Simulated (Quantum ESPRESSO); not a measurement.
**PbF2 (Fluorocronite): functionals and potentials for phonons**

Wanted: the same phonon run on PbF2 (Fluorocronite) at several levels.

Main program and level: Quantum ESPRESSO 7.5; DFT LDA, scalar-relativistic, plane waves, PseudoDojo norm-conserving pseudopotentials.

The database entry behind the starting cell differs from later determinations by our own check (0.1 to 0.3 % short, probably kX units), so it need not match the best structure at ambient conditions.

### Step 1. The starting structure

It takes space group Fm-3m (No. 225, cubic). The conventional cell has a = 5.927 Å, b = 5.927 Å, c = 5.927 Å, α = 90.00°, β = 90.00°, γ = 90.00°. Nearest to Pb lie 8 F at 2.57 Å. Nearest to F lie 4 Pb at 2.57 Å. Farther neighbours and most contacts between anions are not listed.

Coordinates:

```cif
data_structure
_symmetry_space_group_name_H-M 'Fm-3m'
_symmetry_Int_Tables_number 225
_cell_length_a 5.9273
_cell_length_b 5.9273
_cell_length_c 5.9273
_cell_angle_alpha 90.000
_cell_angle_beta 90.000
_cell_angle_gamma 90.000
_cell_volume 208.25
loop_
_atom_site_label
_atom_site_type_symbol
_atom_site_symmetry_multiplicity
_atom_site_Wyckoff_symbol
_atom_site_fract_x
_atom_site_fract_y
_atom_site_fract_z
_atom_site_occupancy
Pb1 Pb 4 a 0.00000 0.00000 0.00000 1
F1 F 8 c 0.25000 0.75000 0.75000 1
```

### Step 2. A first look

Before anything dear is run, a loose run with smearing shows whether this is a metal and how far the cell is from rest.

The input, probe.in:

```
&control
   calculation = 'scf'
   prefix = 'x'
   outdir = './tmp'
   pseudo_dir = './pseudo'
   tprnfor = .true.
   tstress = .true.
   verbosity = 'high'
/
&system
   ibrav = 0
   nat = 3
   ntyp = 2
   ecutwfc = 84.0
   occupations = 'smearing'
   smearing = 'gaussian'
   degauss = 0.01
/
&electrons
   conv_thr = 1.0d-07
   mixing_beta = 0.7
   electron_maxstep = 100
/
ATOMIC_SPECIES
 Pb    207.2000  Pb.upf
 F      18.9984  F.upf
CELL_PARAMETERS angstrom
     0.000000000    2.963660000    2.963660000
     2.963660000    0.000000000    2.963660000
     2.963660000    2.963660000    0.000000000
ATOMIC_POSITIONS crystal
 Pb     0.000000000   0.000000000   0.000000000
 F      0.250000000   0.250000000   0.250000000
 F      0.750000000   0.750000000   0.750000000
K_POINTS automatic
 6 6 6 0 0 0
```

Run with:

```
$ OMP_NUM_THREADS=1 mpirun -n 4 pw.x -nk 4 -in probe.in > probe.out
```

The program printed:

```text
[banners, grids, parts of the stress and lines that vanish by symmetry left out]
Program PWSCF v.7.5
     Message from routine setup:
     using ibrav=0 with symmetry is DISCOURAGED, use correct ibrav instead
[...]
kinetic-energy cutoff     =      84.0000  Ry
     charge density cutoff     =     336.0000  Ry
     scf convergence threshold =      1.0E-07
[...]
Exchange-correlation= SLA  PW   NOGX NOGC
                           (   1   4   0   0   0   0   0)
[...]
48 Sym. Ops., with inversion, found
[...]
(     0          1          0      )
                  (     0          0          1      )
[...]
( -0.0000000  1.0000000  0.0000000 )
                  ( -0.0000000  0.0000000  1.0000000 )
[...]
(     1          0         -1      )
                  (     0          0         -1      )
[...]
(    -1          1          0      )
                  (     0          1         -1      )
[...]
( -1.0000000  0.0000000 -0.0000000 )
                  ( -0.0000000  1.0000000 -0.0000000 )
[...]
number of k points=    16  Gaussian smearing, width (Ry)=  0.0100
[...]
End of self-consistent calculation
[...]
the Fermi energy is     5.4910 ev
!    total energy              =    -238.99816736 Ry
[...]
convergence has been achieved in   8 iterations
[...]
atom    1 type  1   force =     0.00000000    0.00000000    0.00000000
     atom    2 type  2   force =    -0.00000000   -0.00000000   -0.00000000
     atom    3 type  2   force =     0.00000000    0.00000000    0.00000000
[...]
Total force =     0.000000     Total SCF correction =     0.000000
[...]
total   stress  (Ry/bohr**3)                   (kbar)     P=      -45.40
[...]
XML data file, charge density, pseudopotentials, collected wavefunctions

   JOB DONE.
```

Elapsed: 6.7 s, on 4 MPI ranks of Intel Xeon at 2.70GHz, shared host.

This step gave:

```yaml
volume_per_atom: 17.35 Å³
pressure: -4.54 GPa
gap_on_the_k_mesh: 4.286 eV
```

A gap of 4.3 eV opens on this mesh, so the crystal is taken as an insulator; the start stands at -4.5 GPa.

### Step 3. Relaxation

The relaxation runs at a cutoff a fifth above that of the response, since stress converges more slowly with the basis than frequencies do. Forces and stress are brought to rest with tight thresholds.

The input, relax.in:

```
&control
   calculation = 'vc-relax'
   prefix = 'x'
   outdir = './tmp'
   pseudo_dir = './pseudo'
   tprnfor = .true.
   tstress = .true.
   forc_conv_thr = 2.0d-05
   etot_conv_thr = 1.0d-07
   nstep = 40
/
&system
   ibrav = 0
   nat = 3
   ntyp = 2
   ecutwfc = 101
   occupations = 'fixed'
   nbnd = 16
/
&electrons
   conv_thr = 1.0d-11
   mixing_beta = 0.7
   electron_maxstep = 100
/
&ions
/
&cell
   press_conv_thr = 0.2
/
ATOMIC_SPECIES
 Pb    207.2000  Pb.upf
 F      18.9984  F.upf
CELL_PARAMETERS angstrom
     0.000000000    2.963660000    2.963660000
     2.963660000    0.000000000    2.963660000
     2.963660000    2.963660000    0.000000000
ATOMIC_POSITIONS crystal
 Pb     0.000000000   0.000000000   0.000000000
 F      0.250000000   0.250000000   0.250000000
 F      0.750000000   0.750000000   0.750000000
K_POINTS automatic
 6 6 6 0 0 0
```

Run with:

```
$ OMP_NUM_THREADS=1 mpirun -n 4 pw.x -nk 4 -in relax.in > relax.out
```

The program printed:

```text
[banners, grids, parts of the stress and lines that vanish by symmetry left out]
[banner, memory and clock lines left out]
Program PWSCF v.7.5

[...]
kinetic-energy cutoff     =     101.0000  Ry
     charge density cutoff     =     404.0000  Ry
     scf convergence threshold =      1.0E-11
[...]
energy convergence thresh.=      1.0E-07
     force convergence thresh. =      2.0E-05
     press convergence thresh. =      2.0E-01
     Exchange-correlation= SLA  PW   NOGX NOGC
                           (   1   4   0   0   0   0   0)
[...]
48 Sym. Ops., with inversion, found
[...]
number of k points=    16
[...]
End of self-consistent calculation
[...]
highest occupied, lowest unoccupied level (ev):     4.7813    9.0676
!    total energy              =    -238.99821686 Ry
[...]
convergence has been achieved in  14 iterations
[...]
atom    1 type  1   force =     0.00000000    0.00000000   -0.00000000
     atom    2 type  2   force =    -0.00000000    0.00000000    0.00000000
     atom    3 type  2   force =     0.00000000   -0.00000000    0.00000000
     Total force =     0.000000     Total SCF correction =     0.000000
[...]
total   stress  (Ry/bohr**3)                   (kbar)     P=      -45.38
[...]
number of bfgs steps    =   0
[...]
CELL_PARAMETERS (angstrom)
[...]
ATOMIC_POSITIONS (crystal)
Pb               0.0000000000       -0.0000000000        0.0000000000
F                0.2500000000        0.2500000000        0.2500000000
F                0.7500000000        0.7500000000        0.7500000000
[...]
New effective cutoffs (rho, wfc):  410.01  102.57
[...]
End of self-consistent calculation
[...]
highest occupied, lowest unoccupied level (ev):     5.1468    9.4341
!    total energy              =    -239.00027210 Ry
[...]
convergence has been achieved in   7 iterations
[...]
atom    1 type  1   force =     0.00000000    0.00000000   -0.00000000
     atom    2 type  2   force =     0.00000000   -0.00000000   -0.00000000
     atom    3 type  2   force =    -0.00000000   -0.00000000    0.00000000
     Total force =     0.000000     Total SCF correction =     0.000000
[...]
total   stress  (Ry/bohr**3)                   (kbar)     P=      -29.21
[...]
number of bfgs steps    =   1
[...]
CELL_PARAMETERS (angstrom)
[...]
ATOMIC_POSITIONS (crystal)
Pb              -0.0000000000       -0.0000000000        0.0000000000
[...]
New effective cutoffs (rho, wfc):  419.74  105.01
[...]
End of self-consistent calculation
[...]
highest occupied, lowest unoccupied level (ev):     5.7238   10.0074
!    total energy              =    -239.00152457 Ry
[...]
convergence has been achieved in  10 iterations
[...]
atom    1 type  1   force =     0.00000000   -0.00000000   -0.00000000
     atom    2 type  2   force =     0.00000000    0.00000000    0.00000000
     atom    3 type  2   force =    -0.00000000   -0.00000000    0.00000000
     Total force =     0.000000     Total SCF correction =     0.000000
[...]
total   stress  (Ry/bohr**3)                   (kbar)     P=       -0.87
[...]
number of bfgs steps    =   2
[...]
CELL_PARAMETERS (angstrom)
[...]
ATOMIC_POSITIONS (crystal)
[...]
New effective cutoffs (rho, wfc):  420.04  105.08
[...]
End of self-consistent calculation
[...]
highest occupied, lowest unoccupied level (ev):     5.7416   10.0249
!    total energy              =    -239.00152553 Ry
[...]
convergence has been achieved in   7 iterations
[...]
atom    1 type  1   force =    -0.00000000    0.00000000    0.00000000
     atom    2 type  2   force =     0.00000000   -0.00000000    0.00000000
     atom    3 type  2   force =    -0.00000000    0.00000000   -0.00000000
     Total force =     0.000000     Total SCF correction =     0.000000
[...]
total   stress  (Ry/bohr**3)                   (kbar)     P=        0.06
[...]
number of bfgs steps    =   3
[...]
small trust_radius: resetting bfgs history
[...]
CELL_PARAMETERS (angstrom)
[...]
ATOMIC_POSITIONS (crystal)
[...]
New effective cutoffs (rho, wfc):  420.03  105.08
[...]
End of self-consistent calculation
[...]
highest occupied, lowest unoccupied level (ev):     5.7411   10.0244
!    total energy              =    -239.00152553 Ry
[...]
convergence has been achieved in   5 iterations
[...]
atom    1 type  1   force =    -0.00000000   -0.00000000    0.00000000
     atom    2 type  2   force =    -0.00000000    0.00000000   -0.00000000
     atom    3 type  2   force =     0.00000000   -0.00000000    0.00000000
     Total force =     0.000000     Total SCF correction =     0.000000
[...]
total   stress  (Ry/bohr**3)                   (kbar)     P=        0.03
[...]
bfgs converged in   5 scf cycles and   4 bfgs steps
[...]
End of BFGS Geometry Optimization
     Final enthalpy           =    -239.0015255339 Ry
     File ./tmp/x.bfgs deleted, as requested
[...]
CELL_PARAMETERS (angstrom)
[...]
ATOMIC_POSITIONS (crystal)
[...]
F                0.2500000000        0.2500000000        0.2500000000
F                0.7500000000        0.7500000000        0.7500000000
[...]
Final scf calculation at the relaxed structure.
[...]
kinetic-energy cutoff     =     101.0000  Ry
     charge density cutoff     =     404.0000  Ry
     scf convergence threshold =      1.0E-13
[...]
press convergence thresh. =      2.0E-01
     Exchange-correlation= SLA  PW   NOGX NOGC
                           (   1   4   0   0   0   0   0)
[...]
48 Sym. Ops., with inversion, found
[...]
number of k points=    16
[...]
End of self-consistent calculation
[...]
highest occupied, lowest unoccupied level (ev):     5.7411   10.0244
!    total energy              =    -239.00151640 Ry
[...]
convergence has been achieved in  15 iterations
[...]
atom    1 type  1   force =    -0.00000000    0.00000000   -0.00000000
     atom    2 type  2   force =     0.00000000   -0.00000000   -0.00000000
     atom    3 type  2   force =     0.00000000    0.00000000   -0.00000000
     Total force =     0.000000     Total SCF correction =     0.000000
[...]
total   stress  (Ry/bohr**3)                   (kbar)     P=       -0.00
[...]
XML data file, charge density, pseudopotentials, collected wavefunctions
```

It took 43 s on 4 MPI ranks.

Relaxation path:

```csv
step,energy less that of the first step (eV),largest force (eV/Å),pressure (GPa),volume (Å³)
1,0.0000,0.0000,-4.54,52.06
2,-0.0280,0.0000,-2.92,50.87
3,-0.0450,0.0000,-0.09,49.11
4,-0.0450,0.0000,0.01,49.06
5,-0.0450,0.0000,0.00,49.06
6,-0.0449,0.0000,0.00,49.06
```

```csv
"conventional cell, symmetrised",before,after,change
a (Å),5.927,5.811,-2.0 %
b (Å),5.927,5.811,-2.0 %
c (Å),5.927,5.811,-2.0 %
volume (Å³/atom),17.35,16.35,-5.8 %
```

The relaxed structure:

```xyz
3
Lattice="0.0000 2.9055 2.9055 2.9055 0.0000 2.9055 2.9055 2.9055 0.0000" Properties=species:S:1:pos:R:3 pbc="T T T"
Pb    0.0000    0.0000    0.0000
F     1.4528    1.4528    1.4528
F     4.3583    4.3583    4.3583
```

The last row of the table of steps is pw.x's closing run on a basis chosen anew for the final cell, so its energy can jump.

Numbers from this step:

```yaml
volume_per_atom: 16.35 Å³
pressure: 0 GPa
gap_on_the_k_mesh: 4.283 eV
```

The volume changes by -5.8 % from the cell with which this run began.

### Step 4. Self-consistent run for the response

The response is built on this ground state, so it is converged far tighter than an energy would need. With a gap, occupations are fixed, which also allows the response to an electric field.

The input, scf.in:

```
&control
   calculation = 'scf'
   prefix = 'x'
   outdir = './tmp'
   pseudo_dir = './pseudo'
   tprnfor = .true.
   tstress = .true.
/
&system
   ibrav = 0
   nat = 3
   ntyp = 2
   ecutwfc = 84.0
   occupations = 'fixed'
   nbnd = 16
/
&electrons
   conv_thr = 1.0d-12
   mixing_beta = 0.7
   electron_maxstep = 100
/
ATOMIC_SPECIES
 Pb    207.2000  Pb.upf
 F      18.9984  F.upf
CELL_PARAMETERS angstrom
     0.000000000    2.905528757    2.905528757
     2.905528757    0.000000000    2.905528757
     2.905528757    2.905528757    0.000000000
ATOMIC_POSITIONS crystal
 Pb     0.000000000   0.000000000   0.000000000
 F      0.250000000   0.250000000   0.250000000
 F      0.750000000   0.750000000   0.750000000
K_POINTS automatic
 6 6 6 0 0 0
```

Run with:

```
$ OMP_NUM_THREADS=1 mpirun -n 4 pw.x -nk 4 -in scf.in > scf.out
```

The program printed:

```text
[banners, grids, parts of the stress and lines that vanish by symmetry left out]
[banner, memory and clock lines left out]
Program PWSCF v.7.5

[...]
kinetic-energy cutoff     =      84.0000  Ry
     charge density cutoff     =     336.0000  Ry
     scf convergence threshold =      1.0E-12
[...]
Exchange-correlation= SLA  PW   NOGX NOGC
                           (   1   4   0   0   0   0   0)
[...]
48 Sym. Ops., with inversion, found
[...]
number of k points=    16
[...]
End of self-consistent calculation
[...]
highest occupied, lowest unoccupied level (ev):     5.7411   10.0244
!    total energy              =    -239.00146677 Ry
[...]
convergence has been achieved in  14 iterations
[...]
atom    1 type  1   force =     0.00000000    0.00000000    0.00000000
     atom    2 type  2   force =     0.00000000    0.00000000   -0.00000000
     atom    3 type  2   force =     0.00000000   -0.00000000   -0.00000000
     Total force =     0.000000     Total SCF correction =     0.000000
[...]
total   stress  (Ry/bohr**3)                   (kbar)     P=       -0.06
[...]
XML data file, charge density, pseudopotentials, collected wavefunctions
```

Wall time 7.3 s (4 MPI ranks); 27 s of CPU time.

Read from the output:

```yaml
pressure: -0.006000 GPa
```

The cell stands at -0.0060 GPa, close enough for phonons.

(Part 1 of 4 ends here.)

[Host names and launcher messages were left out of these logs when they were recorded.]

[Logs are printed without paths, hosts, clocks, repeated set-up lines and the standing remarks that a program may print on its own settings, such as how far it seeks lower states.]

[Hosts, paths, dates, database ids (printed as entryN), source tags and the programs' standing remarks are cut or masked in the printed files.]
